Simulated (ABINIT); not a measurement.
# A GW chain in ABINIT: SnS2 (Berndtite-2T), part 2 of 3

Aim: the G0W0 gap of SnS2 (Berndtite-2T) on PBE, step by step.

ABINIT 10.8.3; PBE and many-body steps on it, plane waves. Known limits of the many-body steps: not at the basis limit; no spin-orbit coupling; coarse k mesh.

So far. Step 2 (Ground state): The gap is indirect, with the least direct gap 0.49 eV higher.

The database entry behind the starting cell differs from later determinations by our own check (c about 0.5 % short), so it need not match the best structure at ambient conditions.

### Step 3. Bands along the symmetry lines

Level of this step: DFT, PBE, plane waves, norm-conserving pseudopotentials (ABINIT).

The cheap functional maps the bands first; the places of the edges decide which points the dearer methods must see.

run.abi

```
acell 3*1.0 Angstrom
rprim 
  3.639000000016 -0.000000000004 0.000000000000
  -1.819500000005 3.151466444388 0.000000000000
  0.000000000000 0.000000000000 5.868000000000
ntypat 2
znucl 50 16
natom 3
typat 1 2 2
xred 
  0.000000000000 0.000000000000 0.000000000000
  0.333333333333 0.666666666667 0.250000000000
  0.666666666667 0.333333333333 0.750000000000
pp_dirpath "pseudos"
pseudos "Sn.upf, S.upf"
ecut 38
iscf -2
irdden 1
kptopt 0
nkpt 75
kpt 
  0.00000000 0.00000000 0.00000000
  0.06250000 0.00000000 0.00000000
  0.12500000 0.00000000 0.00000000
  0.18750000 0.00000000 0.00000000
  0.25000000 0.00000000 0.00000000
  0.31250000 0.00000000 0.00000000
  0.37500000 0.00000000 0.00000000
  0.43750000 0.00000000 0.00000000
  0.50000000 0.00000000 0.00000000
  0.47916667 0.04166667 0.00000000
  0.45833333 0.08333333 0.00000000
  0.43750000 0.12500000 0.00000000
  0.41666666 0.16666666 0.00000000
  0.39583333 0.20833333 0.00000000
  0.37500000 0.25000000 0.00000000
  0.35416666 0.29166666 0.00000000
  0.33333333 0.33333333 0.00000000
  0.29166666 0.29166666 0.00000000
  0.25000000 0.25000000 0.00000000
  0.20833333 0.20833333 0.00000000
  0.16666666 0.16666666 0.00000000
  0.12500000 0.12500000 0.00000000
  0.08333333 0.08333333 0.00000000
  0.04166667 0.04166667 0.00000000
  0.00000000 0.00000000 0.00000000
  0.00000000 0.00000000 0.06250000
  0.00000000 0.00000000 0.12500000
  0.00000000 0.00000000 0.18750000
  0.00000000 0.00000000 0.25000000
  0.00000000 0.00000000 0.31250000
  0.00000000 0.00000000 0.37500000
  0.00000000 0.00000000 0.43750000
  0.00000000 0.00000000 0.50000000
  0.06250000 0.00000000 0.50000000
  0.12500000 0.00000000 0.50000000
  0.18750000 0.00000000 0.50000000
  0.25000000 0.00000000 0.50000000
  0.31250000 0.00000000 0.50000000
  0.37500000 0.00000000 0.50000000
  0.43750000 0.00000000 0.50000000
  0.50000000 0.00000000 0.50000000
  0.47916667 0.04166667 0.50000000
  0.45833333 0.08333333 0.50000000
  0.43750000 0.12500000 0.50000000
  0.41666666 0.16666666 0.50000000
  0.39583333 0.20833333 0.50000000
  0.37500000 0.25000000 0.50000000
  0.35416666 0.29166666 0.50000000
  0.33333333 0.33333333 0.50000000
  0.29166666 0.29166666 0.50000000
  0.25000000 0.25000000 0.50000000
  0.20833333 0.20833333 0.50000000
  0.16666666 0.16666666 0.50000000
  0.12500000 0.12500000 0.50000000
  0.08333333 0.08333333 0.50000000
  0.04166667 0.04166667 0.50000000
  0.00000000 0.00000000 0.50000000
  0.50000000 0.00000000 0.50000000
  0.50000000 0.00000000 0.43750000
  0.50000000 0.00000000 0.37500000
  0.50000000 0.00000000 0.31250000
  0.50000000 0.00000000 0.25000000
  0.50000000 0.00000000 0.18750000
  0.50000000 0.00000000 0.12500000
  0.50000000 0.00000000 0.06250000
  0.50000000 0.00000000 0.00000000
  0.33333333 0.33333333 0.50000000
  0.33333333 0.33333333 0.43750000
  0.33333333 0.33333333 0.37500000
  0.33333333 0.33333333 0.31250000
  0.33333333 0.33333333 0.25000000
  0.33333333 0.33333333 0.18750000
  0.33333333 0.33333333 0.12500000
  0.33333333 0.33333333 0.06250000
  0.33333333 0.33333333 0.00000000
istwfk *1
nband 24
nbdbuf 2
tolwfr 1e-08
nstep 40
prtwf 0
prtvol 0
indata_prefix "in"
outdata_prefix "out"
tmpdata_prefix "tmp"
```

On the command line:

```bash
$ OMP_NUM_THREADS=1 mpirun -n 4 abinit run.abi > log
```

Numbers of over 12 decimals in the logs are rounded to 6 here.

The log of the run:

```text
.Version 10.8.3 of ABINIT. v10.8.2 released Aug 2026.

 Symmetries : space group P-3 m 1 (#164); Bravais hP (primitive hexag.)
[... echo of the input left out ...]
== DATASET  1 ==================================================================
-   mpi_nproc: 4, omp_nthreads: 1 (-1 if OMP is not activated)

--- !DatasetInfo
iteration_state: {dtset: 1, }
dimensions: {natom: 3, nkpt: 75, mband: 24, nsppol: 1, nspinor: 1, nspden: 1, mpw: 5155, }
cutoff_energies: {ecut:  38.0, pawecutdg:  -1.0, }
electrons: {nelect:   3.40000000E+01, charge:   0.00000000E+00, occopt:   1.00000000E+00, tsmear:   1.00000000E-02, }

 Real(R)+Recip(G) space primitive vectors, cartesian coordinates (Bohr,Bohr^-1):
 R(1)=  6.8767134  0.0000000  0.0000000  G(1)=  0.1454183  0.0839573  0.0000000
 R(2)= -3.4383567  5.9554085  0.0000000  G(2)=  0.0000000  0.1679146  0.0000000
 R(3)=  0.0000000  0.0000000 11.0889129  G(3)=  0.0000000  0.0000000  0.0901802
 Unit cell volume ucvol=  4.5413131E+02 bohr^3
 Angles (23,13,12)=  9.00000000E+01  9.00000000E+01  1.20000000E+02 degrees

 getcut: wavevector=  0.0000  0.0000  0.0000  ngfft=  40  40  64
         ecut(hartree)=     38.000   => boxcut(ratio)=   2.07986

--- Pseudopotential description ------------------------------------------------
- Sn Generated using ONCVPSP code by D. R. Hamann
- 50.00000  22.00000  171031                  znucl, zion, pspdat
12 -101130 2 -1 1628                          pspcod,pspxc,lmax,lloc,mmax
     nproj     2     2     2
  pspatm : epsatm=   27.31087254
         --- l  ekb(1:nproj) -->
             0    9.701792   -0.671203
             1    4.046855   -0.266328
             2   -2.346641   -0.600143
 pspatm: atomic psp has been read  and splines computed

- S Generated using ONCVPSP code by D. R. Hamann
- 16.00000   6.00000  220131                  znucl, zion, pspdat
12 -101130 2 -1 1148                          pspcod,pspxc,lmax,lloc,mmax
     nproj     2     2     2
  pspatm : epsatm=    9.04179067
         --- l  ekb(1:nproj) -->
[...]
pspatm: atomic psp has been read  and splines computed

--------------------------------------------------------------------------------

================================================================================
 prteigrs : about to open file out_EIG
 Non-SCF case, kpt    1 (  0.00000  0.00000  0.00000), residuals and eigenvalues=
  6.69E-09  4.34E-09  8.19E-09  3.37E-09  2.78E-09  8.94E-09  5.47E-09  2.42E-09
  4.99E-09  5.17E-09  3.42E-09  2.27E-09  3.75E-09  6.78E-09  6.24E-09  9.98E-09
  5.60E-09  6.39E-09  3.65E-09  4.43E-09  8.54E-09  8.94E-09  4.13E-08  1.04E-06
 -4.5623E+00 -2.9370E+00 -2.9370E+00 -2.9367E+00 -5.9303E-01 -5.9303E-01
 -5.9136E-01 -5.9033E-01 -5.9033E-01 -3.3160E-01 -2.5474E-01 -2.9832E-02
  1.5448E-01  1.5448E-01  1.6447E-01  1.6447E-01  1.7866E-01  2.5094E-01
[...]
Non-SCF case, kpt    2 (  0.06250  0.00000  0.00000), residuals and eigenvalues=
[...]
Non-SCF case, kpt    3 (  0.12500  0.00000  0.00000), residuals and eigenvalues=
[...]
Non-SCF case, kpt   74 (  0.33333  0.33333  0.06250), residuals and eigenvalues=
[...]
Non-SCF case, kpt   75 (  0.33333  0.33333  0.00000), residuals and eigenvalues=
[...]
4.6459E-02  4.6459E-02  5.9217E-02  1.2602E-01  1.2602E-01  2.5344E-01
  4.3554E-01  4.3554E-01  4.6356E-01  4.6775E-01  5.0692E-01  5.0692E-01

--- !ResultsGS
iteration_state: {dtset: 1, }
comment   : Summary of ground state results
lattice_vectors:
- [  6.8767134,  -0.0000000,   0.0000000, ]
- [ -3.4383567,   5.9554085,   0.0000000, ]
- [  0.0000000,   0.0000000,  11.0889129, ]
lattice_lengths: [   6.87671,    6.87671,   11.08891, ]
lattice_angles: [ 90.000,  90.000, 120.000, ] # degrees, (23, 13, 12)
lattice_volume:   4.5413131E+02
convergence: {deltae:  0.000E+00, res2:  0.000E+00, residm:  9.980E-09, diffor:  0.000E+00, }
etotal    :  -2.43608558E+02
entropy   :   0.00000000E+00
fermie    :   1.78658555E-01
cartesian_stress_tensor: null
pressure_GPa: null
xred      :
- [  0.0000E+00,   0.0000E+00,   0.0000E+00, Sn]
- [  3.3333E-01,   6.6667E-01,   2.5000E-01,  S]
- [  6.6667E-01,   3.3333E-01,   7.5000E-01,  S]
cartesian_forces: null
force_length_stats: {min: null, max: null, mean: null, }

 Integrated electronic density in atomic spheres:
 ------------------------------------------------
 Atom  Sphere_radius  Integrated_density
[...]
================================================================================

 ----iterations are completed or convergence reached----

 Mean square residual over all n,k,spin=   51.351E-10; max=  99.800E-10
 reduced coordinates (array xred) for    3 atoms
[...]
0.333333333333      0.666666666667      0.250000000000
       0.666666666667      0.333333333333      0.750000000000

 cartesian coordinates (angstrom) at end:
    1      0.000000     0.000000     0.000000
    2      2e-12     2.100978     1.467000
    3      1.819500     1.050489     4.401000
 length scales=  1.889726125908  1.889726125908  1.889726125908 bohr
              =  1.000000000000  1.000000000000  1.000000000000 angstroms
 prteigrs : about to open file out_EIG
 Eigenvalues (hartree) for nkpt=  75  k points:
 kpt#   1, nband= 24, wtk=  1.00000, kpt=  0.0000  0.0000  0.0000 (reduced coord)
[...]
kpt#   2, nband= 24, wtk=  1.00000, kpt=  0.0625  0.0000  0.0000 (reduced coord)
[...]
kpt#   3, nband= 24, wtk=  1.00000, kpt=  0.1250  0.0000  0.0000 (reduced coord)
[...]
kpt#  74, nband= 24, wtk=  1.00000, kpt=  0.3333  0.3333  0.0625 (reduced coord)
[...]
kpt#  75, nband= 24, wtk=  1.00000, kpt=  0.3333  0.3333  0.0000 (reduced coord)
[...]
-0.58937   -0.23905   -0.23905   -0.08691    0.04646    0.04646    0.05922    0.12602
   0.12602    0.25344    0.43554    0.43554    0.46356    0.46775    0.50692    0.50692

== END DATASET(S) ==============================================================
================================================================================

 -outvars: echo values of variables after computation  --------
            nband          24
             nkpt          75
          spgroup         164
 [... the other variables as echoed above ...]

 Calculation completed.
```

It took 45 s on 4 MPI ranks of Intel Xeon 6975P-C (Granite Rapids), shared host; peak memory 0.44 GiB.

This step gave:

| Property | Result |
| --- | --- |
| gap | 1.418 eV |
| k of the valence top | 0.0417, 0.0417, 0 |
| k of the conduction bottom | 0.5, 0, 0.3125 |
| least direct gap | 1.946 eV |

The gap is 1.418 eV, −0.043 eV from the run before at this level.

The electronic bands at the labelled points (eV, zero at the top of the highest filled band):

| point | band 14 | band 15 | band 16 | band 17 | band 18 | band 19 | band 20 | band 21 |
| --- | --- | --- | --- | --- | --- | --- | --- | --- |
| Γ | -0.67 | -0.39 | -0.39 | -0.01 | 1.96 | 3.65 | 5.43 | 5.43 |
| halfway | -2.21 | -1.90 | -0.20 | -0.17 | 2.61 | 4.70 | 6.16 | 6.31 |
| M | -2.78 | -2.59 | -1.06 | -0.32 | 1.71 | 4.47 | 5.91 | 6.11 |
| halfway | -3.22 | -2.74 | -1.21 | -1.11 | 2.10 | 5.81 | 6.07 | 6.77 |
| K | -3.61 | -3.26 | -1.44 | -1.44 | 2.03 | 6.98 | 6.98 | 7.74 |
| halfway | -3.33 | -1.31 | -1.19 | -0.17 | 2.78 | 5.72 | 5.78 | 6.45 |
| Γ | -0.67 | -0.39 | -0.39 | -0.01 | 1.96 | 3.65 | 5.43 | 5.43 |
| halfway | -0.72 | -0.72 | -0.32 | -0.32 | 2.65 | 3.69 | 5.29 | 5.29 |
| A | -0.75 | -0.75 | -0.25 | -0.25 | 3.12 | 3.73 | 5.16 | 5.16 |
| halfway | -1.75 | -1.64 | -1.34 | -0.42 | 2.35 | 5.14 | 6.28 | 6.41 |
| L | -2.43 | -1.84 | -0.76 | -0.67 | 1.49 | 4.69 | 5.53 | 6.35 |
| halfway | -3.48 | -2.62 | -0.59 | -0.41 | 2.37 | 5.20 | 5.92 | 6.28 |
| H | -4.13 | -3.64 | -0.37 | -0.37 | 3.07 | 5.36 | 5.36 | 7.09 |
| halfway | -2.65 | -1.77 | -0.88 | -0.78 | 2.77 | 5.35 | 6.35 | 6.43 |
| A | -0.75 | -0.75 | -0.25 | -0.25 | 3.12 | 3.73 | 5.16 | 5.16 |
| jump to L | -2.43 | -1.84 | -0.76 | -0.67 | 1.49 | 4.69 | 5.53 | 6.35 |
| halfway | -2.52 | -2.39 | -0.74 | -0.49 | 1.45 | 4.56 | 6.23 | 6.50 |
| M | -2.78 | -2.59 | -1.06 | -0.32 | 1.71 | 4.47 | 5.91 | 6.11 |
| jump to H | -4.13 | -3.64 | -0.37 | -0.37 | 3.07 | 5.36 | 5.36 | 7.09 |
| halfway | -3.90 | -3.45 | -0.89 | -0.89 | 2.52 | 6.10 | 6.10 | 7.43 |
| K | -3.61 | -3.26 | -1.44 | -1.44 | 2.03 | 6.98 | 6.98 | 7.74 |

### Step 4. Empty states on the mesh, 3×3×2 mesh, 211 bands

The sums over transitions need many empty states on a uniform mesh; this step solves for them.

run.abi

```
acell 3*1.0 Angstrom
rprim 
  3.639000000016 -0.000000000004 0.000000000000
  -1.819500000005 3.151466444388 0.000000000000
  0.000000000000 0.000000000000 5.868000000000
ntypat 2
znucl 50 16
natom 3
typat 1 2 2
xred 
  0.000000000000 0.000000000000 0.000000000000
  0.333333333333 0.666666666667 0.250000000000
  0.666666666667 0.333333333333 0.750000000000
pp_dirpath "pseudos"
pseudos "Sn.upf, S.upf"
ecut 38
ngkpt 3 3 2
nshiftk 1
shiftk 0 0 0
kptopt 1
chksymbreak 0
iscf -2
irdden 1
istwfk *1
nband 211
nbdbuf 18
tolwfr 1e-09
nstep 60
prtvol 0
indata_prefix "in"
outdata_prefix "out"
tmpdata_prefix "tmp"
```

The log of the run:

```text
.Version 10.8.3 of ABINIT. v10.8.2 released Aug 2026.

 Symmetries : space group P-3 m 1 (#164); Bravais hP (primitive hexag.)
[... echo of the input left out ...]
== DATASET  1 ==================================================================
-   mpi_nproc: 4, omp_nthreads: 1 (-1 if OMP is not activated)

--- !DatasetInfo
iteration_state: {dtset: 1, }
dimensions: {natom: 3, nkpt: 6, mband: 211, nsppol: 1, nspinor: 1, nspden: 1, mpw: 5155, }
cutoff_energies: {ecut:  38.0, pawecutdg:  -1.0, }
electrons: {nelect:   3.40000000E+01, charge:   0.00000000E+00, occopt:   1.00000000E+00, tsmear:   1.00000000E-02, }

 Real(R)+Recip(G) space primitive vectors, cartesian coordinates (Bohr,Bohr^-1):
 R(1)=  6.8767134  0.0000000  0.0000000  G(1)=  0.1454183  0.0839573  0.0000000
 R(2)= -3.4383567  5.9554085  0.0000000  G(2)=  0.0000000  0.1679146  0.0000000
 R(3)=  0.0000000  0.0000000 11.0889129  G(3)=  0.0000000  0.0000000  0.0901802
 Unit cell volume ucvol=  4.5413131E+02 bohr^3
 Angles (23,13,12)=  9.00000000E+01  9.00000000E+01  1.20000000E+02 degrees

 getcut: wavevector=  0.0000  0.0000  0.0000  ngfft=  40  40  64
         ecut(hartree)=     38.000   => boxcut(ratio)=   2.07986

--- Pseudopotential description ------------------------------------------------
- Sn Generated using ONCVPSP code by D. R. Hamann
- 50.00000  22.00000  171031                  znucl, zion, pspdat
12 -101130 2 -1 1628                          pspcod,pspxc,lmax,lloc,mmax
     nproj     2     2     2
  pspatm : epsatm=   27.31087254
         --- l  ekb(1:nproj) -->
             0    9.701792   -0.671203
             1    4.046855   -0.266328
             2   -2.346641   -0.600143
 pspatm: atomic psp has been read  and splines computed

- S Generated using ONCVPSP code by D. R. Hamann
- 16.00000   6.00000  220131                  znucl, zion, pspdat
12 -101130 2 -1 1148                          pspcod,pspxc,lmax,lloc,mmax
     nproj     2     2     2
  pspatm : epsatm=    9.04179067
         --- l  ekb(1:nproj) -->
[...]
pspatm: atomic psp has been read  and splines computed

--------------------------------------------------------------------------------

================================================================================
 prteigrs : about to open file out_EIG
 Non-SCF case, kpt    1 (  0.00000  0.00000  0.00000), residuals and eigenvalues=
  8.35E-10  4.80E-10  5.70E-10  5.12E-10  6.22E-10  9.58E-10  6.15E-10  3.77E-10
  6.65E-10  2.35E-10  2.30E-10  3.23E-10  2.40E-10  4.26E-10  2.63E-10  4.89E-10
  3.91E-10  2.71E-10  3.79E-10  3.61E-10  6.47E-10  5.25E-10  3.00E-10  4.38E-10
[...]
-4.5623E+00 -2.9370E+00 -2.9370E+00 -2.9367E+00 -5.9303E-01 -5.9303E-01
 -5.9136E-01 -5.9033E-01 -5.9033E-01 -3.3160E-01 -2.5474E-01 -2.9832E-02
  1.5448E-01  1.5448E-01  1.6447E-01  1.6447E-01  1.7866E-01  2.5094E-01
[...]
4.0131E+00  4.0198E+00  4.0604E+00  4.0686E+00  4.0707E+00  4.0707E+00
  4.0728E+00  4.0735E+00  4.0876E+00  4.0876E+00  4.1665E+00  4.1757E+00
  4.1835E+00
 prteigrs : prtvol=0 or 1, do not print more k-points.

--- !ResultsGS
iteration_state: {dtset: 1, }
comment   : Summary of ground state results
lattice_vectors:
- [  6.8767134,  -0.0000000,   0.0000000, ]
- [ -3.4383567,   5.9554085,   0.0000000, ]
- [  0.0000000,   0.0000000,  11.0889129, ]
lattice_lengths: [   6.87671,    6.87671,   11.08891, ]
lattice_angles: [ 90.000,  90.000, 120.000, ] # degrees, (23, 13, 12)
lattice_volume:   4.5413131E+02
convergence: {deltae:  0.000E+00, res2:  0.000E+00, residm:  9.940E-10, diffor:  0.000E+00, }
etotal    :  -2.43608558E+02
entropy   :   0.00000000E+00
fermie    :   1.78658555E-01
cartesian_stress_tensor: null
pressure_GPa: null
xred      :
- [  0.0000E+00,   0.0000E+00,   0.0000E+00, Sn]
- [  3.3333E-01,   6.6667E-01,   2.5000E-01,  S]
- [  6.6667E-01,   3.3333E-01,   7.5000E-01,  S]
cartesian_forces: null
force_length_stats: {min: null, max: null, mean: null, }

 Integrated electronic density in atomic spheres:
 ------------------------------------------------
 Atom  Sphere_radius  Integrated_density
[...]
================================================================================

 ----iterations are completed or convergence reached----

 Mean square residual over all n,k,spin=   43.764E-11; max=  99.399E-11
 reduced coordinates (array xred) for    3 atoms
[...]
0.666666666667      0.333333333333      0.750000000000

 cartesian coordinates (angstrom) at end:
    1      0.000000     0.000000     0.000000
    2      2e-12     2.100978     1.467000
    3      1.819500     1.050489     4.401000
 length scales=  1.889726125908  1.889726125908  1.889726125908 bohr
              =  1.000000000000  1.000000000000  1.000000000000 angstroms
 prteigrs : about to open file out_EIG
 Eigenvalues (hartree) for nkpt=   6  k points:
 kpt#   1, nband=211, wtk=  0.05556, kpt=  0.0000  0.0000  0.0000 (reduced coord)
[...]
3.91834    3.91834    3.98976    4.01196    4.01196    4.01312    4.01312    4.01984
   4.06043    4.06858    4.07067    4.07067    4.07279    4.07347    4.08764    4.08765
   4.16654    4.17570    4.18348
 prteigrs : prtvol=0 or 1, do not print more k-points.

== END DATASET(S) ==============================================================
================================================================================

 -outvars: echo values of variables after computation  --------
            nband         211
             nkpt           6
          spgroup         164
 [... the other variables as echoed above ...]

 Calculation completed.
```

Elapsed: 2.6 min, on 4 MPI ranks; peak memory 0.44 GiB; 10 min of CPU time.

Numbers from this step:

```
gap                                                           : 1.903 eV
k of the valence top                                          : 0, 0, 0
k of the conduction bottom                                    : 0.3333, 0, 0.5
least direct gap                                              : 1.967 eV
k points computed                                             : 6
lowest point of the top converged band, above the valence top : 99.2201 eV
```

On this mesh the gap is 1.903 eV. The earlier step found 1.461 eV, so this mesh misses an edge.

(Continued in part 3 of 3.)

[Paths, hosts, dates, memory and timing lines, banners, echoed tables and standing remarks are left out of the program output.]

[Logs are printed without paths, hosts, clocks, repeated set-up lines and the standing remarks that a program may print on its own settings, such as how far it seeks lower states.]

[Runs of the session that timed out or met a known fault of the program may be left out.]

[Hosts, paths, dates, database ids (printed as entryN), source tags and the programs' standing remarks are cut or masked in the printed files.]

[G0W0 gaps are taken among the corrected bands and points alone; a level outside them can change the order at an edge.]

[Where the unnamed code stands beside ABINIT at settings called matched, ABINIT's density can come from a denser mesh and the files from another edition; pairs whose starting gaps differed by over 0.03 eV were left out, so agreement reads better than it is.]
